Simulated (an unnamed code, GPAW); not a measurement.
**Energy-loss spectra of ZnCl2 (model structure) at finite momentum**

What would EELS show for ZnCl2 (model structure) at finite q? The cell was made here by substitution or stacking, whether or not such a phase is known. The cell is first relaxed with the unnamed code.

Calculated with GPAW 26.7.0; DFT, LDA, plane-wave PAW (GPAW data sets), scalar-relativistic, RPA, finite momentum transfer.

**1. Set-up**

The cell holds 3 atoms: 1 Zn and 2 Cl. Its edges and angles: a = 3.631 Å, b = 3.631 Å, c = 29.289 Å, α = 90.0°, β = 90.0°, γ = 60.0°. All Cd replaced by Zn in a single layer of CdCl2. Vacuum lies along c. The height across the vacuum is the one that the program set for its solve, not the one typed.

**2. Relaxation**

The structure was built or cut out here, so it is relaxed before any spectrum is computed.

This step: DFT, LDA, plane-wave PAW, default files, scalar-relativistic, relaxation (unnamed code).

Input file input.yaml:

```yaml
crystal:
  lattice:
    - [3.630948274, 0.0, 0.0]
    - [1.815474137, 3.1444934452, 0.0]
    - [0.0, 0.0, 18.91]
  atoms:
    - { symbol: Zn, position: [0.6666666667, 0.6666666667, 0.5] }
    - { symbol: Cl, position: [0.0, 0.0, 0.5725656] }
    - { symbol: Cl, position: [0.3333333333, 0.3333333333, 0.4274344] }
  periodic: [true, true, false]
kpoints:
  mp_grid: { grid: [7, 7, 1] }
scf:
  occupations: { method: fermi_dirac, width: 0.05 }
hamiltonian:
  xc: lda
output:
  forces: true
  stress: true
  write_density: true
  write_potential: true
  elf: true
  volumetric_format: npy
relax:
  f_tol: 0.02
  max_steps: 50
  cell: {}
```

Run with:

```bash
> dft run input.yaml --threads 1 --pin off --max-ram 4096MiB --backend cpu --events-out ev --progress --plain --runs-dir out
```

Numbers of over 12 decimals in the logs are rounded to 6 here.

Output:

```text
[...]
F+E_penalty+E_count = -5337.58845569 eV   max|allowed force component| = 1.723e-4 eV/Å   (the final SCF, on the basis selected at the relaxed cell)
  cell:  # Å, volume = 305.6980 Å³
    - [3.471600, 0, 0]
    - [1.735800, 3.006494, 0]
    - [0, 0, 29.288861984]
  atoms:
    - { symbol: Zn, position: [0.666667, 0.666667, 0.322819] }
    - { symbol: Cl, position: [-2.4609171619772584e-19, 0, 0.368846] }
    - { symbol: Cl, position: [0.333333, 0.333333, 0.276792] }
[key lines of the parts left out:]
SCF converged after 7 iterations
Free energy (F): -5337.588456 eV
Fermi energy:    -5.485360 eV
P = ½ c Tr σ = -0.0048 N/m
```

Run time: 14 s. Hardware: 1 thread of Arm Neoverse V2, shared host; peak memory 0.43 GiB.

With the open boundary the program solves in a cell lengthened to 29.3 Å along the normal; volumes below are of that cell.

The steps of the relaxation:

| step | energy less that of the first step (eV) | largest force component (eV/Å) | volume (Å³) |
| --- | --- | --- | --- |
| 1 | 0.0000 | 0.6435 | 334.41 |
| 2 | -0.1115 | 0.0384 | 322.92 |
| 3 | -0.1410 | 0.1204 | 308.89 |
| 4 | -0.1439 | 0.0220 | 305.90 |
| 5 | -0.1439 | 0.0003 | 305.70 |
| 6* | -0.1430 | 0.0002 | 305.70 |

Relaxation steps marked * repeat the geometry before them on a plane-wave basis chosen anew for their cell, so energy and pressure can jump there.

Forces are held to the 12 operations that the run works with; a distortion that breaks them can't arise in this run.

| cell as run | before | after | change |
| --- | --- | --- | --- |
| a (Å) | 3.631 | 3.472 | -4.4 % |
| b (Å) | 3.631 | 3.472 | -4.4 % |

The atoms that moved most (Å, along periodic axes as changes of fractional coordinates times the final cell, across vacuum about the mean position):

| atom | dx | dy | dz | length |
| --- | --- | --- | --- | --- |
| Cl3 | 0.000 | 0.000 | 0.024 | 0.024 |
| Cl2 | 0.000 | 0.000 | -0.024 | 0.024 |

Final coordinates:

```xyz
3
Lattice="3.4716 0.0000 0.0000 1.7358 3.0065 0.0000 0.0000 0.0000 29.2889" Properties=species:S:1:pos:R:3
Zn    3.4716    2.0043    9.4550
Cl    0.0000    0.0000   10.8031
Cl    1.7358    1.0022    8.1069
```

The relaxation ends with a largest force component of 1.7e-4 eV/Å.

**3. Ground state**

The self-consistent density comes first; it also tells whether there is a gap, which decides the occupations and the need for a Drude term.

This step: DFT, LDA, plane-wave PAW (GPAW data sets), scalar-relativistic, ground state (GPAW 26.7.0).

The cell differs from the one that the last finished run ended in (c 29.289 → 18.910 Å).

Input file gs.py:

```python
from ase import Atoms
from ase.dft.bandgap import bandgap
from gpaw import GPAW, PW, FermiDirac

atoms = Atoms(['Zn', 'Cl', 'Cl'],
              cell=[[3.471600225304, 0.000000000029, 0.000000000000],
                    [1.735800112627, 3.006493986911, 0.000000000000],
                    [0.000000000000, 0.000000000000, 18.910000000000]],
              scaled_positions=[[0.666666666667, 0.666666666667, 0.500000000000],
                                [1.000000000000, 1.000000000000, 0.571288759800],
                                [0.333333333333, 0.333333333333, 0.428711240200]],
              pbc=[True, True, False])
atoms.calc = GPAW(mode=PW(450), xc='LDA', kpts={'size': (7, 7, 1), 'gamma': True},
                  occupations=FermiDirac(0.05), maxiter=150, txt='gs.txt')
print('energy (eV)', atoms.get_potential_energy())
print('Fermi level (eV)', atoms.calc.get_fermi_level())
print('valence electrons', atoms.calc.get_number_of_electrons())
print('gap (eV)', bandgap(atoms.calc, output=None)[0])
print('direct gap (eV)', bandgap(atoms.calc, direct=True, output=None)[0])
atoms.calc.write('gs.gpw')
```

Run with:

```bash
> OMP_NUM_THREADS=1 python gs.py
```

Output:

```text
__  _  _
 | _ |_)|_||  |
 |__||  | ||/\| - 26.7.0

Versions:
  Python: 3.12.14
  ASE:    3.29.0
  Numpy:  2.5.5
  Scipy:  1.18.1
  Libxc:  7.0.0

Input parameters:
  mode=PW(ecut=450.000000),
  kpts=MonkhorstPack(size=(7, 7, 1), gamma=True),
  maxiter=150,
  occupations=Occupations(name='fermi-dirac', width=0.05, fixmagmom=False),
  xc=XC(name='LDA')

Diagonalizing LCAO Hamiltonian
Converting LCAO to pw mode

[...]
|          6 |        -9.665 |     2.000 |
[...]
|         15 |         2.650 |     0.000 |
|         16 |         3.477 |     0.000 |

Gap: 4.653 eV
Transition (v -> c):
  (s=0, k=0, n=12, [0.00, 0.00, 0.00]) -> (s=0, k=0, n=13, [0.00, 0.00, 0.00])
No difference between direct/indirect transitions
vacuum-level: 2.966  # V

--- standard output ---
energy (eV) -9.673459
Fermi level (eV) -2.157030
valence electrons 26.0
gap (eV) 4.652802
direct gap (eV) 4.652802
[key lines of the parts left out:]
Converged in 10 steps
Free energy:      -9.673459
dipole moment: (-19.275188, -11.128535, 0.000022)  # |e|*Ang
```

This step gave:

```
energy                 : -9.673 eV
Fermi energy           : -2.157 eV
gap on the k-mesh      : 4.653 eV
direct gap on the mesh : 4.653 eV
electrons              : 26
```

There is a gap, 4.65 eV on this mesh (points off the mesh can give less).

**4. Bands for the response**

At the fixed density, many empty bands are solved on the mesh of the response, since the spectrum sums over them.

This step: DFT, LDA, plane-wave PAW (GPAW data sets), scalar-relativistic, bands at fixed density (GPAW 26.7.0).

Input file nscf.py:

```python
from ase.dft.bandgap import bandgap
from gpaw import GPAW, FermiDirac

calc = GPAW('gs.gpw').fixed_density(kpts={'size': (24, 24, 1), 'gamma': True}, nbands=54, convergence={'bands': 48},
                                    occupations=FermiDirac(0.001), txt='nscf.txt')
print('gap (eV)', bandgap(calc, output=None)[0])
print('direct gap (eV)', bandgap(calc, direct=True, output=None)[0])
print('top band over the Fermi level (eV)', min(calc.get_eigenvalues(kpt=k)[47] for k in range(len(calc.get_ibz_k_points()))) - calc.get_fermi_level())
calc.write('full.gpw', mode='all')
```

Run with:

```bash
> OMP_NUM_THREADS=1 python nscf.py
```

Output:

```text
Diagonalizing LCAO Hamiltonian
Converting LCAO to pw mode
convergence criteria:
- Maximum integral of absolute [eigenst]ate change: 4e-08 eV^2 / valence electron
maximum number of iterations: 150

SCF iterations
|iter     |      energy | eigst |  dens |
|iter:   1||             | +3.61 |       |
|iter:   2||             | +2.42 |       |
|iter:   3||             | +1.94 |       |
[...]
|iter:  18||             | -6.74 |       |
|iter:  19||             | -7.13 |       |
|iter:  20||             | -7.57c|       |
SCF steps: 20
  __  _  _
 | _ |_)|_||  |
 |__||  | ||/\| - 26.7.0

Versions:
  Python: 3.12.14
  ASE:    3.29.0
  Numpy:  2.5.5
  Scipy:  1.18.1
  Libxc:  7.0.0

Input parameters:
  mode=PW(ecut=450.000000),
  convergence={'bands': 48},
  gpts=array([18, 18, 96]),
  kpts=MonkhorstPack(size=(24, 24, 1), gamma=True),
  maxiter=150,
  nbands=54,
  occupations=Occupations(name='fermi-dirac', width=0.001, fixmagmom=False),
  parallel={},
  xc=XC(name='LDA')

--- standard output ---
gap (eV) 4.584044
direct gap (eV) 4.652802
top band over the Fermi level (eV) 18.174034
```

This step gave:

```
gap on the k-mesh : 4.584 eV
```

**5. Loss at finite momentum**

At finite momentum transfer the loss function −Im 1/ε shows plasmons and single-particle transitions.

This step: DFT, LDA, plane-wave PAW (GPAW data sets), scalar-relativistic, RPA, finite momentum transfer (GPAW 26.7.0).

Input file eels.py:

```python
import numpy as np
from gpaw.response.df import DielectricFunction

df = DielectricFunction('full.gpw', frequencies={'type': 'nonlinear', 'domega0': 0.03, 'omega2': 8},
                        ecut=80,
                        eta=0.15,
                        nbands=48,
                        truncation='2D',
                        txt='df.txt')
for i, q_c in enumerate([[0.0416666667, 0.0416666667, 0.0000000000], [0.0833333333, 0.0833333333, 0.0000000000], [0.2083333333, 0.2083333333, 0.0000000000], [0.3333333333, 0.3333333333, 0.0000000000], [0.5000000000, 0.5000000000, 0.0000000000]]):
    df.get_eels_spectrum(xc='RPA', q_c=np.array(q_c), filename=f'eels_{i}.csv')
```

Run with:

```bash
> OMP_NUM_THREADS=1 python eels.py
```

Output:

```text
Using integrator: PointIntegrator
NonLinearFrequencyDescriptor(from 0.000 to 38.846 eV, 431 points)
Nonperiodic BCs:  [False False  True]
Using integrator: PointIntegrator
NonLinearFrequencyDescriptor(from 0.000 to 38.846 eV, 431 points)
Nonperiodic BCs:  [False False  True]

Calculating chi0 body with:
    Ground state adapter containing:
    Number of spins: 1
    Number of kpoints: 576
    Number of irreducible kpoints: 61
    Number of completely occupied states: 13
    Number of partially occupied states: 13

    Linear response parametrization:
    q_c: [0.0416666667, 0.0416666667, 0.0]
    Number of frequency points: 431
    Planewave cutoff: 80.0
    Number of bands: 48
    Number of planewaves: 347
    Broadening (eta): 0.15

Integrating chi0 body.

Symmetries of q_c:
    Direct symmetries (Uq -> q): 2
    Indirect symmetries (TUq -> q): 0
In total 2 allowed symmetries.

300 groups of equivalent kpoints. 47.916667% reduction.

Integral kind: spectral function
```

This step gave:

* centre of weight of the strongest loss peak in the window: 11.66 eV

The momentum lies along (0.87, 0.50, 0.00); shown as far as the bands summed reach, 18 eV; for a sheet the height is as the program scales it. The loss function −Im 1/ε(q,E) by energy loss; read off at these points:

| energy loss (eV) | q = 0.09 Å⁻¹ | q = 0.17 Å⁻¹ | q = 0.44 Å⁻¹ | q = 0.70 Å⁻¹ | q = 1.04 Å⁻¹ |
| --- | --- | --- | --- | --- | --- |
| 0.00 | 0 | 0 | 0 | 0 | 0 |
| 0.50 | 7.4e-4 | 4.6e-4 | 2.3e-4 | 1.6e-4 | 1.1e-4 |
| 1.00 | 0.00151 | 9.4e-4 | 4.7e-4 | 3.2e-4 | 2.2e-4 |
| 1.50 | 0.00236 | 0.00145 | 7.2e-4 | 5.0e-4 | 3.4e-4 |
| 2.00 | 0.00331 | 0.00203 | 1.0e-3 | 6.9e-4 | 4.8e-4 |
| 2.50 | 0.00446 | 0.00270 | 0.00131 | 9.1e-4 | 6.3e-4 |
| 3.00 | 0.00591 | 0.00353 | 0.00169 | 0.00117 | 8.2e-4 |
| 3.50 | 0.00789 | 0.00464 | 0.00218 | 0.00151 | 0.00106 |
| 4.00 | 0.0110 | 0.00629 | 0.00287 | 0.00200 | 0.00144 |
| 4.50 | 0.0177 | 0.00973 | 0.00404 | 0.00287 | 0.00235 |
| 5.00 | 0.0462 | 0.0241 | 0.00753 | 0.00611 | 0.00598 |
| 5.50 | 0.127 | 0.0628 | 0.0238 | 0.0151 | 0.0118 |
| 6.00 | 0.150 | 0.0835 | 0.0500 | 0.0324 | 0.0220 |
| 6.50 | 0.217 | 0.103 | 0.0537 | 0.0617 | 0.0489 |
| 7.00 | 0.356 | 0.163 | 0.0508 | 0.0345 | 0.0284 |
| 7.50 | 0.559 | 0.220 | 0.0693 | 0.0395 | 0.0219 |
| 8.00 | 0.777 | 0.395 | 0.112 | 0.0664 | 0.0336 |
| 8.09 | 0.810 | 0.415 | 0.134 | 0.0704 | 0.0359 |
| 8.50 | 0.736 | 0.428 | 0.183 | 0.0706 | 0.0506 |
| 9.00 | 0.674 | 0.394 | 0.162 | 0.0925 | 0.0555 |
| 9.35 | 0.797 | 0.456 | 0.176 | 0.118 | 0.0619 |
| 9.50 | 0.778 | 0.457 | 0.178 | 0.110 | 0.0617 |
| 10.00 | 0.639 | 0.419 | 0.177 | 0.108 | 0.0661 |
| 10.50 | 0.726 | 0.426 | 0.226 | 0.139 | 0.0825 |
| 10.81 | 0.933 | 0.559 | 0.275 | 0.173 | 0.0934 |
| 11.00 | 0.899 | 0.605 | 0.280 | 0.186 | 0.0961 |
| 11.50 | 0.830 | 0.543 | 0.265 | 0.167 | 0.0991 |
| 11.79 | 0.885 | 0.569 | 0.259 | 0.164 | 0.107 |
| 12.00 | 0.879 | 0.627 | 0.271 | 0.170 | 0.115 |
| 12.50 | 0.827 | 0.615 | 0.264 | 0.163 | 0.119 |
| 13.00 | 0.822 | 0.628 | 0.278 | 0.177 | 0.125 |
| 13.50 | 0.824 | 0.665 | 0.306 | 0.192 | 0.148 |
| 14.00 | 0.827 | 0.753 | 0.373 | 0.247 | 0.171 |
| 14.13 | 0.779 | 0.763 | 0.390 | 0.256 | 0.168 |
| 14.50 | 0.676 | 0.695 | 0.385 | 0.250 | 0.159 |
| 15.00 | 0.665 | 0.679 | 0.394 | 0.251 | 0.183 |
| 15.50 | 0.617 | 0.706 | 0.429 | 0.279 | 0.189 |
| 16.00 | 0.555 | 0.663 | 0.489 | 0.302 | 0.188 |
| 16.50 | 0.474 | 0.574 | 0.465 | 0.315 | 0.202 |
| 16.75 | 0.430 | 0.540 | 0.474 | 0.331 | 0.194 |
| 17.00 | 0.413 | 0.525 | 0.480 | 0.324 | 0.192 |
| 17.50 | 0.404 | 0.488 | 0.461 | 0.320 | 0.181 |
| 18.00 | 0.376 | 0.457 | 0.417 | 0.296 | 0.166 |

**6. Outcome**

| Item | Value |
| --- | --- |
| centre of weight of the strongest loss peak in the window (loss at finite momentum, q = 0.09 per Å) | 11.7 eV |

**Reading.** At q = 0.09 Å⁻¹ the loss function has distinct maxima near 8.1 eV, 10.8 eV, 11.8 eV and 12.7 eV. Heights and fine structure depend on the k-mesh and the broadening typed. The window ends at 18 eV, and stronger loss can lie above it. Excitons are missing, and the LDA gap sets the onset of loss too low as a rule.

[Machine, clock and banner lines and Python warnings are left out of the logs.]

[Logs are printed without paths, hosts, clocks, repeated set-up lines and the standing remarks that a program may print on its own settings, such as how far it seeks lower states.]

[Hosts, paths, dates, database ids (printed as entryN), source tags and the programs' standing remarks are cut or masked in the printed files.]
